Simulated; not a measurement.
# Li4NF (model structure): what the settings do to the optical spectrum

Settings are changed, step by step, from a base run on Li4NF (model structure). The structure is a model built here, which may or may not match a known phase. It was built so: All Cl replaced by F in the R-3m structure of Li4NCl.

Calculated with an electronic-structure code; DFT, PBE, plane-wave PAW, default files, scalar-relativistic, independent-particle optical response without local fields.

This is a report of a sequence of runs, with most program output left out.

## (1) The starting structure

The structure is trigonal, space group R-3m (No. 166). Conventional cell: a = 3.407 Å, b = 3.407 Å, c = 18.419 Å, α = 90.00°, β = 90.00°, γ = 120.00°. Nearest to F lie 6 Li at 2.34 Å. Nearest to N lie 8 Li at 1.80 to 1.98 Å. Nearest to Li lie 3 N at 1.98 Å and 3 Li at 2.01 Å. Nearest to Li lie 1 N at 1.80 Å and 3 F at 2.34 Å. All Cl replaced by F in the R-3m structure of Li4NCl. Farther neighbours and most contacts between anions are not listed.

## (2) Relaxation

The structure was built or cut out here, so it is relaxed before any spectrum is computed.

This step: DFT, PBE, plane-wave PAW, default files, scalar-relativistic, relaxation.

Input file input.yaml:

```yaml
crystal:
  lattice:
    - [1.70359049, 0.98356843, 6.13981876]
    - [-1.70359049, 0.98356843, 6.13981876]
    - [0.0, -1.96713686, 6.13981876]
  atoms:
    - { symbol: F, position: [0.5, 0.5, 0.5] }
    - { symbol: "N", position: [0.0, 0.0, 0.0] }
    - { symbol: Li, position: [0.34445453, 0.34445453, 0.34445453] }
    - { symbol: Li, position: [0.65554547, 0.65554547, 0.65554547] }
    - { symbol: Li, position: [0.0974799, 0.0974799, 0.0974799] }
    - { symbol: Li, position: [0.9025201, 0.9025201, 0.9025201] }
kpoints:
  mp_grid: { grid: [8, 8, 8] }
scf:
  occupations: { method: fermi_dirac, width: 0.05 }
hamiltonian:
  xc: pbe
  pseudopotentials: { kind: paw }
output:
  forces: true
  stress: true
relax:
  f_tol: 0.02
  max_steps: 50
  cell: {}
```

Started as:

```
$ dft run input.yaml --threads 2 --pin off --max-ram 5120MiB --backend cpu --events-out ev --progress --plain --runs-dir out
```

Run time: 14 s. Hardware: 2 threads of Arm Neoverse V2, shared host; peak memory 0.37 GiB; 27 s of CPU time.

The steps of the relaxation:

```csv
step,energy less that of the first step (eV),largest force component (eV/Å),pressure (GPa),volume (Å³)
1,0.0000,1.5377,4.23,61.73
2,-0.2266,0.5639,2.74,60.02
3,-0.2672,0.1873,1.37,60.54
4,-0.2854,0.0785,0.89,60.47
5,-0.2873,0.0128,0.08,61.23
6,-0.2873,0.0042,0.03,61.28
7,-0.2873,0.0007,0.00,61.30
8*,-0.2880,0.0007,0.00,61.30
9,-0.2882,0.0007,0.00,61.26
10*,-0.2881,0.0007,0.00,61.26
```

Relaxation steps marked * repeat the geometry before them on a plane-wave basis chosen anew for their cell, so energy and pressure can jump there.

Forces are held to the 12 operations that the run works with; a distortion that breaks them can't arise in this run.

| conventional cell, symmetrised | before | after | change |
| --- | --- | --- | --- |
| a (Å) | 3.407 | 3.468 | +1.8 % |
| b (Å) | 3.407 | 3.468 | +1.8 % |
| c (Å) | 18.419 | 17.650 | -4.2 % |
| volume (Å³/atom) | 10.29 | 10.21 | -0.7 % |

The atoms that moved most (Å, as changes of fractional coordinates times the final cell):

```
atom     dx     dy      dz  length
 Li5  0.000  0.000   0.194   0.194
 Li6  0.000  0.000  -0.194   0.194
 Li3  0.000  0.000   0.125   0.125
 Li4  0.000  0.000  -0.125   0.125
```

The relaxed structure:

```xyz
6
Lattice="1.7338 1.0010 5.8834 -1.7338 1.0010 5.8834 0.0000 -2.0020 5.8834" Properties=species:S:1:pos:R:3 pbc="T T T"
F     0.0000    0.0000    8.8251
N     0.0000    0.0000    0.0000
Li    0.0000    0.0000    6.2048
Li    0.0000    0.0000   11.4454
Li    0.0000    0.0000    1.9144
Li    0.0000    0.0000   15.7357
```

The relaxation ends with a largest force component of 6.9e-4 eV/Å and a pressure of 0.00 GPa.

## (3) Spectrum

The spectrum is a sum over vertical transitions between filled and empty bands at the fixed density, so many empty bands are needed.

This step: DFT, PBE, plane-wave PAW, default files, scalar-relativistic, independent-particle optical response without local fields.

Input file input.yaml:

```yaml
crystal:
  lattice:
    - [1.7337840622, 1.001000695, 5.883385284]
    - [-1.7337840622, 1.001000695, 5.883385284]
    - [0.0, -2.00200139, 5.883385284]
  atoms:
    - { symbol: F, position: [0.5, 0.5, 0.5] }
    - { symbol: "N", position: [0.0, 0.0, 0.0] }
    - { symbol: Li, position: [0.3515434435, 0.3515434435, 0.3515434435] }
    - { symbol: Li, position: [0.6484565565, 0.6484565565, 0.6484565565] }
    - { symbol: Li, position: [0.1084656008, 0.1084656008, 0.1084656008] }
    - { symbol: Li, position: [0.8915343992, 0.8915343992, 0.8915343992] }
kpoints:
  mp_grid: { grid: [8, 8, 8] }
scf:
  occupations: { method: fixed }
hamiltonian:
  xc: pbe
  pseudopotentials: { kind: paw }
output:
  optics:
    e_range: [0, 20]
    de: 0.05
    sigma: 0.15
    nscf_kmesh: { grid: [8, 8, 8] }
    bands: auto
```

Elapsed: 60 s, on 2 threads; peak memory 0.91 GiB.

This step gave:

- electronic dielectric constant ε∞, mean over x, y and z (by symmetry where fewer were run): 4.472
- absorption onset, first axis (α over 10⁴ cm⁻¹, or the direct gap if that lies higher): 0.7811 eV
- main peak of Im epsilon, first axis: 8.741 eV
- centre of weight of the strongest loss peak in the window: 11.74 eV
- photocurrent from vertical transitions in a film 500 nm thick on a perfect mirror (two passes), AM1.5G, no front reflection, all carriers collected: 53.81 mA/cm²
- least direct gap on the mesh: 0.7761 eV
- bands summed: 59
- spectra valid up to: 40.64 eV
- program's estimate of the k-sum error in Im epsilon: 0.07 %
- electrons in the f-sum: 15.34

The Im ε has structure finer than the step of the table below, so its rows give means over 0.5 eV, whole bins alone (the curve runs from 0 to 20 eV). Peaks (eV: height): E ∥ x or y 1.10: 1.50, 3.95: 5.13, 7.70: 3.30, 8.75: 5.19, 15.30: 1.39; E ∥ z 4.00: 7.76, 5.90: 4.70, 8.85: 2.59, 13.85: 2.16.

The Im ε by photon energy; means over each step:

```csv
photon energy (eV),E ∥ x or y,E ∥ z
0.5,0.0620,2.2e-4
1.0,1.25,0.0402
1.5,1.22,0.225
2.0,0.764,0.521
2.5,0.644,0.779
3.0,2.68,1.99
3.5,4.29,4.12
4.0,4.51,6.52
4.5,2.43,3.71
5.0,2.09,2.42
5.5,1.05,2.54
6.0,0.560,3.73
6.5,0.352,1.55
7.0,0.634,1.05
7.5,2.43,1.55
8.0,2.51,1.54
8.5,3.71,2.04
9.0,4.25,2.52
9.5,2.85,1.94
10.0,1.98,1.14
10.5,2.13,0.978
11.0,2.00,0.854
11.5,0.897,0.790
12.0,0.580,0.710
12.5,0.808,0.868
13.0,1.16,1.35
13.5,1.26,1.88
14.0,1.12,1.70
14.5,1.10,1.19
15.0,1.16,1.23
15.5,1.26,1.39
16.0,0.971,1.23
16.5,0.797,0.955
17.0,0.557,0.786
17.5,0.429,0.596
18.0,0.421,0.477
18.5,0.521,0.538
19.0,0.475,0.554
19.5,0.413,0.340
```

## (4) Line width, 0.05 eV

Only the lines' width or shape changes, not the transitions.

Edit input.yaml of step 3 so:

```diff
@@ -23,3 +23,3 @@
     de: 0.05
-    sigma: 0.15
+    sigma: 0.05
     nscf_kmesh: { grid: [8, 8, 8] }
```

It took 66 s on 2 threads; peak memory 0.9 GiB; 2.2 min of CPU time.

Numbers from this step:

```
electronic dielectric constant ε∞, mean over x, y and z (by symmetry where fewer were run)                                                          : 4.467
absorption onset, first axis (α over 10⁴ cm⁻¹, or the direct gap if that lies higher)                                                               : 0.7937 eV
main peak of Im epsilon, first axis                                                                                                                 : 3.961 eV
centre of weight of the strongest loss peak in the window                                                                                           : 11.73 eV
photocurrent from vertical transitions in a film 500 nm thick on a perfect mirror (two passes), AM1.5G, no front reflection, all carriers collected : 53.78 mA/cm²
spectra valid up to                                                                                                                                 : 40.94 eV
program's estimate of the k-sum error in Im epsilon                                                                                                 : 0.11 %
```

The Im ε, E ∥ x or y has structure finer than the step of the table below, so its rows give means over 0.5 eV, whole bins alone (the curve runs from 0 to 20 eV). Peaks (eV: height): base run 1.10: 1.50, 3.95: 5.13, 7.70: 3.30, 8.75: 5.19, 15.30: 1.39; line width, 0.05 eV 1.05: 1.54, 3.95: 5.76, 7.70: 3.65, 8.75: 5.53, 10.65: 2.52, 15.25: 1.56.

The runs together, line E ∥ x or y. The Im ε, E ∥ x or y by photon energy; means over each step:

```csv
photon energy (eV),base run,"line width, 0.05 eV"
0.5,0.0620,0.00825
1.0,1.25,1.31
1.5,1.22,1.22
2.0,0.764,0.757
2.5,0.644,0.575
3.0,2.68,2.72
3.5,4.29,4.30
4.0,4.51,4.59
4.5,2.43,2.36
5.0,2.09,2.12
5.5,1.05,1.03
6.0,0.560,0.556
6.5,0.352,0.349
7.0,0.634,0.593
7.5,2.43,2.50
8.0,2.51,2.47
8.5,3.71,3.74
9.0,4.25,4.26
9.5,2.85,2.84
10.0,1.98,1.97
10.5,2.13,2.15
11.0,2.00,2.02
11.5,0.897,0.859
12.0,0.580,0.573
12.5,0.808,0.804
13.0,1.16,1.16
13.5,1.26,1.27
14.0,1.12,1.12
14.5,1.10,1.10
15.0,1.16,1.15
15.5,1.26,1.28
16.0,0.971,0.967
16.5,0.797,0.792
17.0,0.557,0.553
17.5,0.429,0.427
18.0,0.421,0.415
18.5,0.521,0.526
19.0,0.475,0.475
19.5,0.413,0.411
```

ε∞ stays at 4.47, the least direct gap stays at 0.776 eV, the onset goes from 0.781 to 0.794 eV and the main peak, at 8.74 eV before, now lies at 3.96 eV (another peak of like height takes the lead), at about the same cost.

## (5) Another setting tried

In this try the input is made faulty on purpose, to show what that does.

Edit input.yaml of step 4 so:

```diff
@@ -16,2 +16,3 @@
   occupations: { method: fixed }
+  max_iter: 60
 hamiltonian:
@@ -24,3 +25,4 @@
     sigma: 0.05
-    nscf_kmesh: { grid: [8, 8, 8] }
+    nscf_kmesh: { grid: [3, 3, 3] }
     bands: auto
+    kdotp_interpolation: "off"
```

It took 4.3 s on 2 threads; peak memory 0.33 GiB.

The run finished. A setting was moved off its sound value on purpose, so it serves as a test and not as the result.

The fault put into the input: a coarse mesh summed at its points with narrow lines (output.optics.kdotp_interpolation = "off", output.optics.nscf_kmesh.grid = [3, 3, 3] and output.optics.sigma = 0.05).

The cure is to go back to the base run's input.

ε∞ goes from 4.47 to 7.34, the least direct gap stays at 0.776 eV and the centre of weight of the strongest loss peak goes from 11.7 to 12.3 eV, in 7.2 % of the base run's time. The lines are 0.05 eV wide here and 0.15 eV there, which moves peaks by itself.

The Im ε, E ∥ x or y has structure finer than the step of the table below, so its rows give means over 1 eV, whole bins alone (the curve runs from 0 to 20 eV). Peaks (eV: height): sound run 1.1: 1.50, 4.0: 5.13, 7.7: 3.30, 8.8: 5.19, 15.3: 1.39; this run 0.8: 51.2, 1.4: 13.5, 3.5: 13.7, 4.4: 12.7, 4.7: 11.8, 7.8: 15.4, 8.6: 23.5.

The runs together, line E ∥ x or y. Im ε, E ∥ x or y against photon energy; means over each step:

```
photon energy (eV)  sound run  this run
                 1      0.988      7.02
                 2      0.801    0.0258
                 3       2.55     0.973
                 4       4.02      4.41
                 5       1.92      2.87
                 6      0.586     0.714
                 7      0.859     0.486
                 8       2.70      4.46
                 9       4.08      3.60
                10       2.12      1.35
                11       1.85      1.77
                12      0.634     0.660
                13       1.14      1.10
                14       1.15      1.17
                15       1.18      1.47
                16      0.997      1.11
                17      0.577     0.525
                18      0.445     0.353
                19      0.473     0.508
```

## (6) Norm-conserving files

Against step 3, at the same geometry, the potentials and the cutoff change.

Another family of potentials for the same physics.

This step: DFT, PBE, plane waves, norm-conserving files, scalar-relativistic, independent-particle optical response without local fields.

Edit input.yaml of step 5 so:

```diff
@@ -16,6 +16,5 @@
   occupations: { method: fixed }
-  max_iter: 60
 hamiltonian:
   xc: pbe
-  pseudopotentials: { kind: paw }
+  pseudopotentials: { kind: nc }
 output:
@@ -24,5 +23,4 @@
     de: 0.05
-    sigma: 0.05
-    nscf_kmesh: { grid: [3, 3, 3] }
+    sigma: 0.15
+    nscf_kmesh: { grid: [8, 8, 8] }
     bands: auto
-    kdotp_interpolation: "off"
```

The cutoff isn't typed and follows the default for these files.

Run time: 93 s. Hardware: 2 threads; peak memory 1.4 GiB; 3.1 min of CPU time.

Read-outs, printed or worked out from the files:

```
electronic dielectric constant ε∞, mean over x, y and z (by symmetry where fewer were run)                                                          : 4.463
absorption onset, first axis (α over 10⁴ cm⁻¹, or the direct gap if that lies higher)                                                               : 0.7865 eV
main peak of Im epsilon, first axis                                                                                                                 : 8.743 eV
photocurrent from vertical transitions in a film 500 nm thick on a perfect mirror (two passes), AM1.5G, no front reflection, all carriers collected : 53.53 mA/cm²
least direct gap on the mesh                                                                                                                        : 0.7812 eV
spectra valid up to                                                                                                                                 : 40.68 eV
program's estimate of the k-sum error in Im epsilon                                                                                                 : 0.08 %
electrons in the f-sum                                                                                                                              : 15.51
```

The Im ε, E ∥ x or y has structure finer than the step of the table below, so its rows give means over 1 eV, whole bins alone (the curve runs from 0 to 20 eV). Peaks (eV: height): base run 1.1: 1.50, 4.0: 5.13, 7.7: 3.30, 8.8: 5.19, 15.3: 1.39; norm-conserving files 1.1: 1.49, 4.0: 5.13, 7.7: 3.30, 8.8: 5.18, 15.2: 1.39.

The runs together, line E ∥ x or y. Table of Im ε, E ∥ x or y by photon energy; means over each step:

| photon energy (eV) | base run | norm-conserving files |
| --- | --- | --- |
| 1 | 0.988 | 0.976 |
| 2 | 0.801 | 0.803 |
| 3 | 2.55 | 2.54 |
| 4 | 4.02 | 4.02 |
| 5 | 1.92 | 1.92 |
| 6 | 0.586 | 0.587 |
| 7 | 0.859 | 0.860 |
| 8 | 2.70 | 2.70 |
| 9 | 4.08 | 4.07 |
| 10 | 2.12 | 2.12 |
| 11 | 1.85 | 1.84 |
| 12 | 0.634 | 0.635 |
| 13 | 1.14 | 1.14 |
| 14 | 1.15 | 1.15 |
| 15 | 1.18 | 1.19 |
| 16 | 0.997 | 0.992 |
| 17 | 0.577 | 0.573 |
| 18 | 0.445 | 0.448 |
| 19 | 0.473 | 0.468 |

ε∞ hardly moves (4.472 to 4.463), the least direct gap goes from 0.776 to 0.781 eV, the onset goes from 0.781 to 0.786 eV and the main peak stays at 8.74 eV, at 1.5 times the base run's time.

[end of part 1 of 2]

[Logs are printed without paths, hosts, clocks, repeated set-up lines and the standing remarks that a program may print on its own settings, such as how far it seeks lower states.]

[Hosts, paths, dates, database ids (printed as entryN), source tags and the programs' standing remarks are cut or masked in the printed files.]
